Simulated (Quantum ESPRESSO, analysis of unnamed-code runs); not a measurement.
# NaF (Fm-3m):H_i (+1), modes by finite differences (Quantum ESPRESSO)

Aim: the highest vibrational modes at H_i in NaF (Fm-3m), charge +1, from forces under small displacements. Model: a cell of 54 host atoms with 1 H put in.

Main program and level: Quantum ESPRESSO 7.5; Quantum ESPRESSO plane-wave DFT, PBEsol, GBRV 1.5 PBEsol potentials; relaxation and finite-displacement force constants of a defect supercell.

**1. Starting point**

The cell holds 55 atoms: 27 Na, 27 F and 1 H. Its edges and angles: a = 9.853 Å, b = 9.853 Å, c = 9.853 Å, α = 60.0°, β = 60.0°, γ = 60.0°. It derives from NaF. Nearest the centre at fractional (0.417, 0.583, 0.583): H55 at 0.03 Å, Na35 at 1.16 Å, F28 at 1.17 Å, F34 at 2.57 Å, F16 at 2.57 Å, Na47 at 2.58 Å, Na51 at 2.59 Å, Na29 at 2.60 Å. The cell carries charge +1.

The host's cell was relaxed beforehand at this level; the supercell's shortest repeat is 9.9 Å, and it is sampled at the zone centre.

**2. Relaxation**

Harmonic modes want a structure without forces; the start is slightly displaced and has no symmetry.

File pw.in:

```
&CONTROL
  calculation = 'relax'
  prefix = 'pwscf'
  outdir = './tmp'
  pseudo_dir = './pseudo'
  tprnfor = .true.
  disk_io = 'low'
  nstep = 90
  forc_conv_thr = 0.00047
  etot_conv_thr = 0.0001
/
&SYSTEM
  ibrav = 0
  nat = 55
  ntyp = 3
  ecutwfc = 45
  ecutrho = 360
  nbnd = 224
  occupations = 'smearing'
  smearing = 'fd'
  degauss = 0.00073499
  tot_charge = 1
  nosym = .true.
/
&ELECTRONS
  conv_thr = 6d-08
  electron_maxstep = 100
  mixing_beta = 0.5
/
&IONS
  ion_dynamics = 'bfgs'
/
ATOMIC_SPECIES
Na    22.9898 na_pbesol_v1.5.uspp.F.UPF
F     18.9984 f_pbesol_v1.4.uspp.F.UPF
H      1.0080 h_pbesol_v1.4.uspp.F.UPF
CELL_PARAMETERS angstrom
   0.0000000000    6.9669193409    6.9669193409
   6.9669193409    0.0000000000    6.9669193409
   6.9669193409    6.9669193409    0.0000000000
ATOMIC_POSITIONS angstrom
Na     0.0000184523    0.0044811831   -0.0041120678
F      2.3089475694    2.3154863852    2.3074317486
Na     2.3232086010    2.3424096756   -0.0073830978
F      4.6353057704    4.6519605247    2.3276597521
Na     4.6461941076    4.6306558732   -0.0004387773
F      6.9773488888    6.9467561227    2.3154422105
Na     2.2937881059   -0.0193430661    2.2946804214
F      4.6410865269    2.3032947497    4.6486818593
Na     4.6469641602    2.3195024828    2.2845550513
F      6.9588389474    4.6438853797    4.6463125287
Na     6.9439673044    4.6374465948    2.3076286608
F      9.2770932292    6.9828328202    4.6324998738
Na     4.6441250683    0.0132658480    4.6358588874
F      6.9652438116    2.3239634091    6.9678760675
Na     6.9485435035    2.3234485504    4.6649952452
F      9.2660186176    4.6575036342    6.9687096512
Na     9.2796037319    4.6746191421    4.6560467896
F     11.5935429012    6.9680370843    6.9755696846
Na    -0.0028317319    2.3325501010    2.3213086872
F      2.3323151604    4.6661907328    4.6344779601
Na     2.3253535261    4.6376632803    2.3242154731
F      4.6268049760    6.9582298169    4.6416699543
Na     4.6580943520    6.9840976710    2.3024535301
F      6.9549997054    9.2989293392    4.6147265971
Na     2.3153588990    2.3208471431    4.6634681186
F      4.6549539524    4.6397046926    6.9613907025
Na     4.6408599629    4.6674658349    4.6381925198
F      6.9623641350    6.9722081769    6.9651077842
Na     6.9639600774    6.9502083337    4.6444400719
F      9.2825720695    9.3067177045    6.9767156684
Na     4.6442507397    2.3323321623    6.9618212976
F      6.9827012362    4.6445319005    9.2979765231
Na     6.9475559422    4.6498130946    6.9415962791
F      9.2586958536    6.9623521877    9.2757268737
Na     9.2916865798    7.0005906903    6.9544434931
F     11.6021730810    9.2923068470    9.2966209872
Na    -0.0026460910    4.6415239390    4.6551498382
F      2.3301050615    6.9514142034    6.9657316211
Na     2.3228357497    6.9511020715    4.6485104804
F      4.6317435468    9.3038067884    6.9698105296
Na     4.6459524912    9.2803603625    4.6428337466
F      6.9369531465   11.5945611227    6.9723619379
Na     2.2903779413    4.6573120217    6.9407278937
F      4.6559639714    6.9542368854    9.3009106541
Na     4.6465771620    6.9438668168    6.9856565721
F      6.9885449482    9.2882387142    9.2851170437
Na     6.9645213364    9.2745985030    6.9833981423
F      9.2810824088   11.6107643786    9.2773263418
Na     4.6352217974    4.6254470166    9.3080818275
F      6.9646080273    6.9814081651   11.6117321037
Na     6.9565032879    6.9620190620    9.2808223221
F      9.2893451743    9.2835967852   11.6070334090
Na     9.2685471676    9.2771230989    9.3140366511
F     11.6014637365   11.5957208280   11.6165921298
H      8.1491770027    6.9451089763    6.9637915131
K_POINTS gamma
```

Started as:

```console
OMP_NUM_THREADS=1 mpirun -n 4 pw.x -in pw.in > pw.out
```

Log:

```text
[shortened: banners, details of potentials and solvers, and blank lines are left out]
     gamma-point specific algorithms are used
     one sub-group per band group will be used
     scalapack distributed-memory algorithm (size of sub-group:  2*  2 procs)
     bravais-lattice index     =            0
     lattice parameter (alat)  =      18.6189  a.u.
     unit-cell volume          =    4564.0348 (a.u.)^3
     number of atoms/cell      =           55
     number of atomic types    =            3
     number of electrons       =       432.00
     number of Kohn-Sham states=          224
     kinetic-energy cutoff     =      45.0000  Ry
     charge density cutoff     =     360.0000  Ry
     scf convergence threshold =      6.0E-08
     mixing beta               =       0.5000
     number of iterations used =            8  plain     mixing
     energy convergence thresh.=      1.0E-04
     force convergence thresh. =      4.7E-04
     Exchange-correlation= SLA  PW   PSX  PSC
                           (   1   4  10   8   0   0   0)
     nstep                     =           90
     crystal axes: (cart. coord. in units of alat)
               a(1) = (   0.000000   0.707107   0.707107 )
               a(2) = (   0.707107   0.000000   0.707107 )
               a(3) = (   0.707107   0.707107   0.000000 )
     PseudoPot. # 1 for Na read from file:
     na_pbesol_v1.5.uspp.F.UPF
     Pseudo is Ultrasoft, Zval =  9.0
[...]
PseudoPot. # 2 for F  read from file:
     f_pbesol_v1.4.uspp.F.UPF
     Pseudo is Ultrasoft, Zval =  7.0
     PseudoPot. # 3 for H  read from file:
     h_pbesol_v1.4.uspp.F.UPF
     Pseudo is Ultrasoft, Zval =  1.0
     atomic species   valence    mass     pseudopotential
     Na                9.00    22.98980     Na( 1.00)
     F                 7.00    18.99840     F ( 1.00)
     H                 1.00     1.00800     H ( 1.00)
     No symmetry found
     site n.     atom                  positions (alat units)
         1        Na     tau(   1) = (   0.0000019   0.0004548  -0.0004174  )
         2        F      tau(   2) = (   0.2343464   0.2350101   0.2341926  )
         3        Na     tau(   3) = (   0.2357938   0.2377426  -0.0007493  )
         4        F      tau(   4) = (   0.4704599   0.4721503   0.2362456  )
[...]
number of k points=     1  Fermi-Dirac smearing, width (Ry)=  0.0007
                       cart. coord. in units 2pi/alat
        k(    1) = (   0.0000000   0.0000000   0.0000000), wk =   2.0000000
     Dense  grid:   263110 G-vectors     FFT dimensions: ( 120, 120, 120)
     Smooth grid:    93111 G-vectors     FFT dimensions: (  80,  80,  80)
     starting charge     432.8264, renormalised to     432.0000
     Self-consistent Calculation
     iteration #  1     ecut=    45.00 Ry     beta= 0.50
     total energy              =   -3884.63384053 Ry
     estimated scf accuracy    <       6.27896916 Ry
     iteration #  2     ecut=    45.00 Ry     beta= 0.50
     total energy              =   -3886.51033005 Ry
     estimated scf accuracy    <       1.42234585 Ry
     iteration #  3     ecut=    45.00 Ry     beta= 0.50
     total energy              =   -3886.71195580 Ry
     estimated scf accuracy    <       0.06804166 Ry
[...]
[... 340 further cycles ...]
[...]
estimated scf accuracy    <       0.00000021 Ry
     iteration #  4     ecut=    45.00 Ry     beta= 0.50
     total energy              =   -3887.10196769 Ry
     estimated scf accuracy    <       0.00000001 Ry
     iteration #  5     ecut=    45.00 Ry     beta= 0.50
     total energy              =   -3887.10196769 Ry
     estimated scf accuracy    <          8.9E-10 Ry
     iteration #  6     ecut=    45.00 Ry     beta= 0.50
     End of self-consistent calculation
          k = 0.0000 0.0000 0.0000 ( 11645 PWs)   bands (ev):
   -46.4014 -46.3997 -46.2541 -46.2529 -46.2504 -46.2459 -46.1510 -46.1285
   -46.1239 -46.1206 -46.1155 -45.9817 -45.9810 -45.9787 -45.9779 -45.9691
   -45.9684 -45.9670 -45.9660 -45.9656 -45.9644 -45.9639 -45.9622 -45.9251
   -45.9243 -45.7254 -45.7119 -21.4893 -20.2841 -18.9964 -18.9857 -18.9354
[...]
the Fermi energy is     2.8088 ev
!    total energy              =   -3887.10196769 Ry
     estimated scf accuracy    <          7.6E-11 Ry
     smearing contrib. (-TS)   =       0.00000000 Ry
     internal energy E=F+TS    =   -3887.10196769 Ry
     The total energy is F=E-TS. E is the sum of the following terms:
     one-electron contribution =   -2361.02892018 Ry
     hartree contribution      =    1358.60247427 Ry
     xc contribution           =    -633.46607607 Ry
     ewald contribution        =   -2251.20944571 Ry
     convergence has been achieved in   6 iterations
     Forces acting on atoms (cartesian axes, Ry/au):
     atom    1 type  1   force =     0.00030869    0.00021160   -0.00005685
     atom    2 type  2   force =    -0.00013682   -0.00006168   -0.00006477
     atom    3 type  1   force =    -0.00000790    0.00022701    0.00000170
     atom    4 type  2   force =    -0.00012714   -0.00000469    0.00011819
[...]
Total force =     0.002088     Total SCF correction =     0.000038
     Energy error            =      1.2E-05 Ry
     Gradient error          =      5.8E-04 Ry/Bohr
     number of scf cycles    =  55
     number of bfgs steps    =  53
     energy             old  =   -3887.1019552104 Ry
     energy             new  =   -3887.1019676933 Ry
     CASE: energy            _new < energy            _old
     new trust radius        =       0.0051376408 bohr
     new conv_thr            =       0.0000000006 Ry
ATOMIC_POSITIONS (angstrom)
Na               0.0245885909       -0.0119503609       -0.0008916172
F                2.3177619143        2.3832981012        2.2833460929
Na               2.3039268831        2.2568657538       -0.0018719414
F                4.6018257812        4.6678824441        2.2808242414
[...]
Self-consistent Calculation
     iteration #  1     ecut=    45.00 Ry     beta= 0.50
     total energy              =   -3887.10197671 Ry
     estimated scf accuracy    <       0.00000599 Ry
     iteration #  2     ecut=    45.00 Ry     beta= 0.50
     total energy              =   -3887.10197736 Ry
     estimated scf accuracy    <       0.00000094 Ry
     iteration #  3     ecut=    45.00 Ry     beta= 0.50
     total energy              =   -3887.10197754 Ry
     estimated scf accuracy    <       0.00000019 Ry
     iteration #  4     ecut=    45.00 Ry     beta= 0.50
     total energy              =   -3887.10197759 Ry
     estimated scf accuracy    <       0.00000001 Ry
     iteration #  5     ecut=    45.00 Ry     beta= 0.50
     total energy              =   -3887.10197760 Ry
     estimated scf accuracy    <          6.6E-10 Ry
     iteration #  6     ecut=    45.00 Ry     beta= 0.50
     End of self-consistent calculation
          k = 0.0000 0.0000 0.0000 ( 11645 PWs)   bands (ev):
   -46.4027 -46.4015 -46.2559 -46.2530 -46.2523 -46.2434 -46.1498 -46.1267
   -46.1243 -46.1224 -46.1188 -45.9821 -45.9799 -45.9787 -45.9766 -45.9693
   -45.9688 -45.9671 -45.9662 -45.9660 -45.9647 -45.9628 -45.9614 -45.9251
   -45.9248 -45.7212 -45.7099 -21.4910 -20.2863 -18.9959 -18.9853 -18.9354
[...]
the Fermi energy is     2.8082 ev
!    total energy              =   -3887.10197760 Ry
     estimated scf accuracy    <          6.5E-11 Ry
     smearing contrib. (-TS)   =       0.00000000 Ry
     internal energy E=F+TS    =   -3887.10197760 Ry
     The total energy is F=E-TS. E is the sum of the following terms:
     one-electron contribution =   -2361.02971518 Ry
     hartree contribution      =    1358.60288045 Ry
     xc contribution           =    -633.46587220 Ry
     ewald contribution        =   -2251.20927067 Ry
     convergence has been achieved in   6 iterations
     Forces acting on atoms (cartesian axes, Ry/au):
     atom    1 type  1   force =     0.00018357   -0.00006374   -0.00009142
     atom    2 type  2   force =    -0.00016356   -0.00007914   -0.00012724
     atom    3 type  1   force =     0.00007614    0.00017804    0.00002269
     atom    4 type  2   force =    -0.00007683   -0.00000495    0.00011536
[...]
Total force =     0.001751     Total SCF correction =     0.000032
     Energy error            =      9.9E-06 Ry
     Gradient error          =      4.2E-04 Ry/Bohr
     bfgs converged in  56 scf cycles and  54 bfgs steps
     (criteria: energy <  1.0E-04 Ry, force <  4.7E-04 Ry/Bohr)
     End of BFGS Geometry Optimization
     Final energy             =   -3887.1019776009 Ry
Begin final coordinates
ATOMIC_POSITIONS (angstrom)
Na               0.0245885909       -0.0119503609       -0.0008916172
F                2.3177619143        2.3832981012        2.2833460929
Na               2.3039268831        2.2568657538       -0.0018719414
F                4.6018257812        4.6678824441        2.2808242414
[...]
End final coordinates
   JOB DONE.
```

Run time: 17 min. Hardware: 4 MPI ranks of Arm Neoverse V1, shared host; peak memory 1.4 GiB; 70 min of CPU time.

Step by step (22 of 56):

```
step  energy less that of the first step (eV)
   0                                   0.0000
   3                                  -3.5003
   5                                  -3.9623
   8                                  -4.0810
  10                                  -4.1043
  13                                  -4.1410
  16                                  -4.2204
  18                                  -4.3430
  21                                  -4.5960
  24                                  -4.8903
  26                                  -4.9958
  29                                  -5.1108
  31                                  -5.1294
  34                                  -5.1485
  37                                  -5.1576
  39                                  -5.1609
  42                                  -5.1660
  45                                  -5.1692
  47                                  -5.1709
  50                                  -5.1721
  52                                  -5.1727
  55                                  -5.1731
```

The atoms that moved most (Å):

```
atom      dx      dy      dz  length
 H55  -0.034  -1.115  -0.009   1.115
 F16  -0.335   0.358  -0.010   0.490
 F28   0.338  -0.327  -0.007   0.471
Na35   0.276   0.272   0.012   0.387
Na33  -0.272  -0.274   0.024   0.387
Na47   0.010   0.117  -0.019   0.119
 F26  -0.104   0.031   0.005   0.108
 F18   0.098   0.010  -0.009   0.099
```

First to last step the energy falls by 5.173 eV; the largest move, 1.12 Å, is that of H55.

**3. Displaced atoms**

Forces at +u and −u give one row of force constants by a central difference; the threshold is tighter, since small differences of forces are read.

5 atoms, the light atom and those nearest to it (F16, F28, Na33, Na35 and H55) are moved by ±0.015 Å along x, y and z, one at a time: 30 runs. The first:

File pw.in:

```
&CONTROL
  calculation = 'scf'
  prefix = 'pwscf'
  outdir = './tmp'
  pseudo_dir = './pseudo'
  tprnfor = .true.
  disk_io = 'low'
/
&SYSTEM
  ibrav = 0
  nat = 55
  ntyp = 3
  ecutwfc = 45
  ecutrho = 360
  nbnd = 224
  occupations = 'smearing'
  smearing = 'fd'
  degauss = 0.00073499
  tot_charge = 1
  nosym = .true.
/
&ELECTRONS
  conv_thr = 1d-09
  electron_maxstep = 100
  mixing_beta = 0.5
  startingpot = 'file'
  startingwfc = 'file'
/
ATOMIC_SPECIES
Na    22.9898 na_pbesol_v1.5.uspp.F.UPF
F     18.9984 f_pbesol_v1.4.uspp.F.UPF
H      1.0080 h_pbesol_v1.4.uspp.F.UPF
CELL_PARAMETERS angstrom
   0.0000000000    6.9669193409    6.9669193409
   6.9669193409    0.0000000000    6.9669193409
   6.9669193409    6.9669193409    0.0000000000
ATOMIC_POSITIONS angstrom
Na     0.0245885909   -0.0119503609   -0.0008916172
F      2.3177619143    2.3832981011    2.2833460929
[... 9 atom lines left out ...]
F      9.3104781873    7.0182480340    4.6814848143
[... 3 atom lines left out ...]
F      8.9464311837    5.0153351583    6.9586492829
[... 11 atom lines left out ...]
F      7.3006371803    6.6451552772    6.9580788192
[... 5 atom lines left out ...]
F      9.3105278384    7.0165729510    9.2494059573
Na     9.5677191489    7.2721882536    6.9664822861
[... 19 atom lines left out ...]
H      8.1148091246    5.8305305333    6.9548978151
K_POINTS gamma
```

Log:

```text
[shortened: banners, details of potentials and solvers, and blank lines are left out]
[banner, memory and clock lines left out]
     gamma-point specific algorithms are used
     one sub-group per band group will be used
     bravais-lattice index     =            0
     lattice parameter (alat)  =      18.6189  a.u.
     unit-cell volume          =    4564.0348 (a.u.)^3
     number of atoms/cell      =           55
     number of atomic types    =            3
     number of electrons       =       432.00
     number of Kohn-Sham states=          224
     kinetic-energy cutoff     =      45.0000  Ry
     charge density cutoff     =     360.0000  Ry
     scf convergence threshold =      1.0E-09
     mixing beta               =       0.5000
     number of iterations used =            8  plain     mixing
     Exchange-correlation= SLA  PW   PSX  PSC
                           (   1   4  10   8   0   0   0)
     crystal axes: (cart. coord. in units of alat)
[...]
The initial density is read from file :
     ./tmp/pwscf.save/charge-density
     Self-consistent Calculation
     iteration #  1     ecut=    45.00 Ry     beta= 0.50
     total energy              =   -3887.10001777 Ry
     estimated scf accuracy    <       0.03482369 Ry
     iteration #  2     ecut=    45.00 Ry     beta= 0.50
[...]
total energy              =   -3887.10190489 Ry
     estimated scf accuracy    <          2.6E-09 Ry
     iteration #  8     ecut=    45.00 Ry     beta= 0.50
[...]
k = 0.0000 0.0000 0.0000 ( 11645 PWs)   bands (ev):
   -46.4163 -46.3962 -46.2579 -46.2500 -46.2474 -46.2406 -46.1499 -46.1283
[...]
the Fermi energy is     2.8076 ev
!    total energy              =   -3887.10190489 Ry
     estimated scf accuracy    <          2.3E-10 Ry
[...]
convergence has been achieved in   8 iterations
     Forces acting on atoms (cartesian axes, Ry/au):
     atom    1 type  1   force =     0.00014061   -0.00008316   -0.00009196
[...]
Total force =     0.007917     Total SCF correction =     0.000045
```

It took 21 s on 4 MPI ranks; peak memory 1.5 GiB.

Force on H55 when it is itself moved (eV/Å):

```
move       Fx       Fy       Fz
  −x   0.1530  -0.0181   0.0060
  +x  -0.1404   0.0139   0.0060
  −y  -0.0096   0.1446   0.0060
  +y   0.0224  -0.1488   0.0059
  −z   0.0063  -0.0020   0.0682
  +z   0.0063  -0.0021  -0.0562
```

The 30 runs took 11 min together.

**4. The modes**

The force constants among the moved atoms are symmetrised, corrected on the diagonal by the sum over all atoms, weighted by the masses and diagonalised.

Frequencies (cm⁻¹): 100, 163, 169, 189, 190, 197, 200, 263, 266, 303, 306, 618, 1080, 1545, 1736.

The highest, neighbours within 1.3 cm⁻¹ together:

```
mode (cm⁻¹)  modes   mostly on  share
       1736      1         H55   0.97
       1545      1         H55   0.99
       1080      1         H55   0.96
        618      1   2 F atoms   1.00
        306      1  2 Na atoms   0.68
        303      1  2 Na atoms   1.00
        266      1  2 Na atoms   0.98
        263      1  2 Na atoms   1.00
```

With one mass changed (modes that lie mostly on that atom and can be followed):

```
atom  new mass (u)  mode (cm⁻¹)  with the new mass (cm⁻¹)  old over new
 H55         2.014         1736                      1245         1.394
 H55         2.014         1545                      1101         1.403
 H55         2.014         1080                       781         1.384
```

**5. Summary of results**

```json
{
 "atoms displaced": "5",
 "highest modes": "1736, 1545, 1080, 618 cm⁻¹",
 "highest mode lies on": "H55, share 0.97"
}
```

What this shows: The highest mode lies at 1736 cm⁻¹, with a share of 0.97 on H55. In the relaxed cell the nearest neighbours of H55 are F28 at 1.15 Å, F16 at 1.15 Å and Na33 at 2.05 Å. A mass of 2.01 u on H55 moves the 1736 cm⁻¹ mode to 1245 cm⁻¹, a ratio of 1.394 against 1.414 for the atom alone on a fixed wall. The host's spectrum isn't part of this session; modes inside it are discrete here only because the other atoms are held. The runs told in this session's steps took 28 min of wall time together, on 4 MPI ranks. Limits: harmonic modes at zero temperature, one cell at the zone centre, and PBEsol's own bond lengths, which move frequencies by a few per cent; hydrogen in a bridge or a short hydrogen bond is strongly anharmonic, and modes on the outer displaced atoms depend on the cut.

[Logs are printed without paths, hosts, clocks, repeated set-up lines and the standing remarks that a program may print on its own settings, such as how far it seeks lower states.]

[Hosts, paths, dates, database ids (printed as entryN), source tags and the programs' standing remarks are cut or masked in the printed files.]
